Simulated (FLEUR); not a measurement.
# Fixed-spin-moment curve of CrPdO2 with FLEUR

Aim: the energy of CrPdO2 as a function of its total spin moment.

Method: PBE; all-electron FLAPW, Dirac cores, scalar-relativistic bands, in FLEUR MaX-R8.1.

Report form: the programs' logs are mostly left out.

## (1) Starting point

Symmetry: R-3m, No. 166, trigonal system. The conventional cell has a = 2.944 Å, b = 2.944 Å, c = 18.058 Å, α = 90.00°, β = 90.00°, γ = 120.00°. Nearest to Cr lie 6 O at 1.97 Å. Nearest to Pd lie 2 O at 2.01 Å. Nearest to O lie 3 Cr at 1.97 Å and 1 Pd at 2.01 Å. Farther neighbours and most contacts between anions are not listed.

The cell comes from a database of computed structures and need not be the stable phase.

## (2) Unconstrained state

The free run tells which range of moments is worth scanning.

inpgen writes inp.xml from crystal.txt; cutoffs, mixing, functional, smearing and local orbitals are then set in the file. The k list default-1 (kpts.xml, not shown) is a Γ-centred 8×8×8 mesh; where the ranks do not divide the number of points, some are split in two of half the weight.

inp.xml reads:

```
<?xml version="1.0" encoding="UTF-8" standalone="no"?>
<fleurInput fleurInputVersion="0.39">
   <comment>
      CrPdO2
   </comment>
   <calculationSetup>
      <cutoffs Kmax="4.4" Gmax="13.2" GmaxXC="13.2" numbands="0"/>
      <scfLoop itmax="130" minDistance="0.00002" maxIterBroyd="15" imix="Anderson" alpha="0.05" precondParam="0.0" spinf="2.0" sdNocoIR="T"/>
      <coreElectrons ctail="T" frcor="F" kcrel="0" coretail_lmax="0"/>
      <xcFunctional name="pbe" relativisticCorrections="F"/>
      <magnetism jspins="2"/>
      <soc l_soc="F" theta="0.0" phi="0.0" spav="F"/>
      <expertModes spex="0" secvar="F"/>
      <geometryOptimization l_f="F" forcealpha="1.0" forcemix="BFGS" epsdisp="0.00001" epsforce="0.00001"/>
      <ldaU l_linMix="F" mixParam="0.05" spinf="1.0"/>
   </calculationSetup>
   <cell>
      <bzIntegration valenceElectrons="42.0" mode="hist" fermiSmearingEnergy="0.00183747">
         <kPointListSelection listName="default-1"/>
         <xi:include xmlns:xi="http://www.w3.org/2001/XInclude" href="kpts.xml"> </xi:include>
      </bzIntegration>
      <xi:include xmlns:xi="http://www.w3.org/2001/XInclude" href="sym.xml"> </xi:include>
      <bulkLattice scale="1.0">
         <bravaisMatrix>
            <row-1>    2.7817832282459318     1.6060632955983400    11.3750129740966681</row-1>
            <row-2>   -2.7817832282459318     1.6060632955983400    11.3750129740966681</row-2>
            <row-3>    0.0000000000000000    -3.2121265913667556    11.3750129740777712</row-3>
         </bravaisMatrix>
      </bulkLattice>
   </cell>
   <atomSpecies>
      <species name="Chromium (3.000" element="Cr" atomicNumber="24">
         <mtSphere radius="2.32" gridPoints="767" logIncrement="0.016"/>
         <atomicCutoffs lmax="8" lnonsphr="6"/>
         <electronConfig flipSpins="F">
            <coreConfig>(1s1/2) (2s1/2) (2p1/2) (2p3/2)</coreConfig>
            <valenceConfig>(3s1/2) (3p1/2) (3p3/2) (4s1/2) (3d3/2) (3d5/2)</valenceConfig>
            <stateOccupation state="(4s1/2)" spinUp="0.5" spinDown="0.5"/>
            <stateOccupation state="(3d3/2)" spinUp="1.0" spinDown="1.0"/>
            <stateOccupation state="(3d5/2)" spinUp="3.0" spinDown="0.0"/>
         </electronConfig>
         <energyParameters s="4" p="4" d="3" f="4"/>
         <lo type="SCLO" l="0" n="3" eDeriv="0"/>
         <lo type="SCLO" l="1" n="3" eDeriv="0"/>
      </species>
      <species name="Palladium (Pd)" element="Pd" atomicNumber="46">
         <mtSphere radius="2.39" gridPoints="791" logIncrement="0.016"/>
         <atomicCutoffs lmax="8" lnonsphr="6"/>
         <electronConfig flipSpins="F">
            <coreConfig>(1s1/2) (2s1/2) (2p1/2) (2p3/2) (3s1/2) (3p1/2) (3p3/2) (4s1/2) (3d3/2) (3d5/2)</coreConfig>
            <valenceConfig>(4p1/2) (4p3/2) (5s1/2) (4d3/2) (4d5/2)</valenceConfig>
            <stateOccupation state="(5s1/2)" spinUp="0.500000" spinDown="0.500000"/>
            <stateOccupation state="(4d3/2)" spinUp="1.800000" spinDown="1.800000"/>
            <stateOccupation state="(4d5/2)" spinUp="2.700000" spinDown="2.700000"/>
         </electronConfig>
         <energyParameters s="5" p="5" d="4" f="4"/>
         <lo type="SCLO" l="1" n="4" eDeriv="0"/>
      </species>
      <species name="Oxygen (O)" element="O" atomicNumber="8">
         <mtSphere radius="1.31" gridPoints="433" logIncrement="0.024"/>
         <atomicCutoffs lmax="6" lnonsphr="4"/>
         <electronConfig flipSpins="F">
            <coreConfig>(1s1/2)</coreConfig>
            <valenceConfig>(2s1/2) (2p1/2) (2p3/2)</valenceConfig>
            <stateOccupation state="(2p1/2)" spinUp="0.666667" spinDown="0.666667"/>
            <stateOccupation state="(2p3/2)" spinUp="1.333333" spinDown="1.333333"/>
         </electronConfig>
         <energyParameters s="2" p="2" d="3" f="4"/>
      </species>
   </atomSpecies>
   <atomGroups>
      <atomGroup species="Chromium (3.000">
         <relPos label="                   1">1.000/2.000 1.000/2.000 1.000/2.000</relPos>
         <force calculate="T" relaxXYZ="TTT"/>
      </atomGroup>
      <atomGroup species="Palladium (Pd)">
         <relPos label="                   2">.0000000000 .0000000000 .0000000000</relPos>
         <force calculate="T" relaxXYZ="TTT"/>
      </atomGroup>
      <atomGroup species="Oxygen (O)">
         <relPos label="                   3">-.1113259100 -.1113259100 -.1113259100</relPos>
         <relPos label="                   4">.1113259100 .1113259100 .1113259100</relPos>
         <force calculate="T" relaxXYZ="TTT"/>
      </atomGroup>
   </atomGroups>
   <output dos="F" band="F" slice="F">
      <bandDOS minEnergy="-.5*Htr" maxEnergy="0.5*Htr" sigma="0.015" storeEVData="T"/>
      <plotting iplot="0" polar="F">
         <plot TwoD="T" vec1="  1.0  0.0  0.0" vec2="  0.0  1.0  0.0" vec3="  0.0  0.0  1.0" zero="  0.0  0.0  0.0" file="plot"/>
      </plotting>
      <moessbauerParams electricFieldGradient="F" isomerShift="F" coreHyperfine="F" valenceHyperfine="F"/>
   </output>
</fleurInput>
```

crystal.txt reads:

```
CrPdO2
&input film=F cartesian=F /
1.47205629008  0.84989209531  6.01939763970
-1.47205629008  0.84989209531  6.01939763970
0.00000000000  -1.69978419071  6.01939763969
1.8897261246
1.0 1.0 1.0

4
24 0.50000000000  0.50000000000  0.50000000000 : 3.000
46 0.00000000000  0.00000000000  0.00000000000
8 0.88867409000  0.88867409000  0.88867409000
8 0.11132591000  0.11132591000  0.11132591000

&kpt div1=8 div2=8 div3=8 gamma=T /
```

The run is started by

```console
$ OMP_NUM_THREADS=1 inpgen -f crystal.txt > inpgen.log  # inp.xml is then edited as shown
$ OMP_NUM_THREADS=1 mpirun -n 4 fleur_MPI > fleur.log
```

Wall time 2.2 min (4 MPI ranks of Intel Xeon Platinum 8259CL at 2.50GHz (Skylake/Cascade Lake), shared host); peak memory 0.35 GiB.

Spin moment in the muffin-tin sphere by atom:

| atom | spin moment in the muffin-tin sphere (μB) |
| --- | --- |
| Cr1 | 2.70 |
| Pd2 | 0.02 |
| O3 | 0.00 |
| O4 | 0.00 |

This step gave:

```
free energy                                                       : -170029.5254 eV
program's band gap on this mesh (in a metal only a level spacing) : 0 eV
magnetization                                                     : 2.852 μB
final state                                                       : ferromagnetic
```

After 27 cycles the largest moment stands at 2.70 μB.

## (3) No spin polarisation

inp.xml: that of step 2 with these lines changed.

```diff
@@ -10,3 +10,3 @@
       <xcFunctional name="pbe" relativisticCorrections="F"/>
-      <magnetism jspins="2"/>
+      <magnetism jspins="1"/>
       <soc l_soc="F" theta="0.0" phi="0.0" spav="F"/>
@@ -31,3 +31,3 @@
    <atomSpecies>
-      <species name="Chromium (3.000" element="Cr" atomicNumber="24">
+      <species name="Chromium (Cr)" element="Cr" atomicNumber="24">
          <mtSphere radius="2.32" gridPoints="767" logIncrement="0.016"/>
@@ -37,5 +37,5 @@
             <valenceConfig>(3s1/2) (3p1/2) (3p3/2) (4s1/2) (3d3/2) (3d5/2)</valenceConfig>
-            <stateOccupation state="(4s1/2)" spinUp="0.5" spinDown="0.5"/>
-            <stateOccupation state="(3d3/2)" spinUp="1.0" spinDown="1.0"/>
-            <stateOccupation state="(3d5/2)" spinUp="3.0" spinDown="0.0"/>
+            <stateOccupation state="(4s1/2)" spinUp="0.500000" spinDown="0.500000"/>
+            <stateOccupation state="(3d3/2)" spinUp="1.000000" spinDown="1.000000"/>
+            <stateOccupation state="(3d5/2)" spinUp="1.500000" spinDown="1.500000"/>
          </electronConfig>
@@ -71,3 +71,3 @@
    <atomGroups>
-      <atomGroup species="Chromium (3.000">
+      <atomGroup species="Chromium (Cr)">
          <relPos label="                   1">1.000/2.000 1.000/2.000 1.000/2.000</relPos>
```

crystal.txt: that of step 2 with these lines changed.

```diff
@@ -9,3 +9,3 @@
 4
-24 0.50000000000  0.50000000000  0.50000000000 : 3.000
+24 0.50000000000  0.50000000000  0.50000000000
 46 0.00000000000  0.00000000000  0.00000000000
```

The job ended after 72 s (4 MPI ranks; peak memory 0.3 GiB; 4.8 min of CPU time).

Numbers from this step:

```
free energy                                                       : -170028.4936 eV
program's band gap on this mesh (in a metal only a level spacing) : 0.002740 eV
final state                                                       : non-magnetic (no spin polarisation)
```

Its energy lies +1031.9 meV a cell from the free run's.

## (4) Moment fixed at 2.566 μB

Two Fermi energies hold the total moment; the run starts from the free run's density.

inp.xml: that of step 3 with these lines changed.

```diff
@@ -10,3 +10,3 @@
       <xcFunctional name="pbe" relativisticCorrections="F"/>
-      <magnetism jspins="1"/>
+      <magnetism jspins="2" fixed_moment="2.566"/>
       <soc l_soc="F" theta="0.0" phi="0.0" spav="F"/>
@@ -31,3 +31,3 @@
    <atomSpecies>
-      <species name="Chromium (Cr)" element="Cr" atomicNumber="24">
+      <species name="Chromium (3.000" element="Cr" atomicNumber="24">
          <mtSphere radius="2.32" gridPoints="767" logIncrement="0.016"/>
@@ -37,5 +37,5 @@
             <valenceConfig>(3s1/2) (3p1/2) (3p3/2) (4s1/2) (3d3/2) (3d5/2)</valenceConfig>
-            <stateOccupation state="(4s1/2)" spinUp="0.500000" spinDown="0.500000"/>
-            <stateOccupation state="(3d3/2)" spinUp="1.000000" spinDown="1.000000"/>
-            <stateOccupation state="(3d5/2)" spinUp="1.500000" spinDown="1.500000"/>
+            <stateOccupation state="(4s1/2)" spinUp="0.5" spinDown="0.5"/>
+            <stateOccupation state="(3d3/2)" spinUp="1.0" spinDown="1.0"/>
+            <stateOccupation state="(3d5/2)" spinUp="3.0" spinDown="0.0"/>
          </electronConfig>
@@ -71,3 +71,3 @@
    <atomGroups>
-      <atomGroup species="Chromium (Cr)">
+      <atomGroup species="Chromium (3.000">
          <relPos label="                   1">1.000/2.000 1.000/2.000 1.000/2.000</relPos>
```

The run is started by

```console
$ OMP_NUM_THREADS=1 mpirun -n 4 fleur_MPI > fleur.log
```

The job ended after 90 s (4 MPI ranks; peak memory 0.35 GiB; 6 min of CPU time).

Read from the output:

* magnetization: 2.566 μB

Its energy lies +34.1 meV a cell from the free run's.

## (5) Moment fixed at 3.208 μB

inp.xml: that of step 4 with these lines changed.

```diff
@@ -10,3 +10,3 @@
       <xcFunctional name="pbe" relativisticCorrections="F"/>
-      <magnetism jspins="2" fixed_moment="2.566"/>
+      <magnetism jspins="2" fixed_moment="3.208"/>
       <soc l_soc="F" theta="0.0" phi="0.0" spav="F"/>
```

Run time: 94 s. Hardware: 4 MPI ranks; peak memory 0.34 GiB.

This step gave:

```
magnetization : 3.208 μB
```

Its energy lies +55.6 meV a cell from the free run's.

## (6) Moment fixed at 1.925 μB

inp.xml: that of step 5 with these lines changed.

```diff
@@ -10,3 +10,3 @@
       <xcFunctional name="pbe" relativisticCorrections="F"/>
-      <magnetism jspins="2" fixed_moment="3.208"/>
+      <magnetism jspins="2" fixed_moment="1.925"/>
       <soc l_soc="F" theta="0.0" phi="0.0" spav="F"/>
```

It took 1.8 min on 4 MPI ranks; peak memory 0.32 GiB; 7.2 min of CPU time.

Read from the output:

| Item | Value |
| --- | --- |
| magnetization | 1.925 μB |

Its energy lies +216.0 meV a cell from the free run's.

## (7) The curve

The other moments were run in the same way.

Table of energy over the lowest by total spin moment:

| total spin moment (μB a cell) | energy over the lowest (meV a cell) |
| --- | --- |
| 0.00 | 1032 |
| 0.64 | 915 |
| 1.28 | 634 |
| 1.93 | 216 |
| 2.57 | 34.1 |
| 2.85 | 0 |
| 3.21 | 55.6 |
| 3.85 | 427 |

The moment, largest sphere moment by total spin moment:

| total spin moment (μB a cell) | moment, largest sphere moment (μB) |
| --- | --- |
| 0.00 | 0 |
| 0.64 | 0.990 |
| 1.28 | 1.83 |
| 1.93 | 2.46 |
| 2.57 | 2.65 |
| 2.85 | 2.70 |
| 3.21 | 2.73 |
| 3.85 | 2.79 |

## (8) Summary of results

| Item | Value |
| --- | --- |
| moment of the free run | 2.85 μB a cell |
| moment of the lowest point | 2.85 μB a cell |
| energy of the spinless run | 1032 meV a cell over the lowest |

What this shows: The lowest point lies 1032 meV a cell under the spinless run, in free energy at a smearing of 0.05 eV. The point at zero is the spinless run. Opposed orders, which also have no total moment, were not run.

[Logs and program files are shortened in this print: banners, set-up blocks, solver, clock and traceback lines can be left out without a mark of their own.]

[Logs are printed without paths, hosts, clocks, repeated set-up lines and the standing remarks that a program may print on its own settings, such as how far it seeks lower states.]

[Hosts, paths, dates, database ids (printed as entryN), source tags and the programs' standing remarks are cut or masked in the printed files.]

[Where a cell is said to come from a database of computed structures, the database is the Materials Project.]
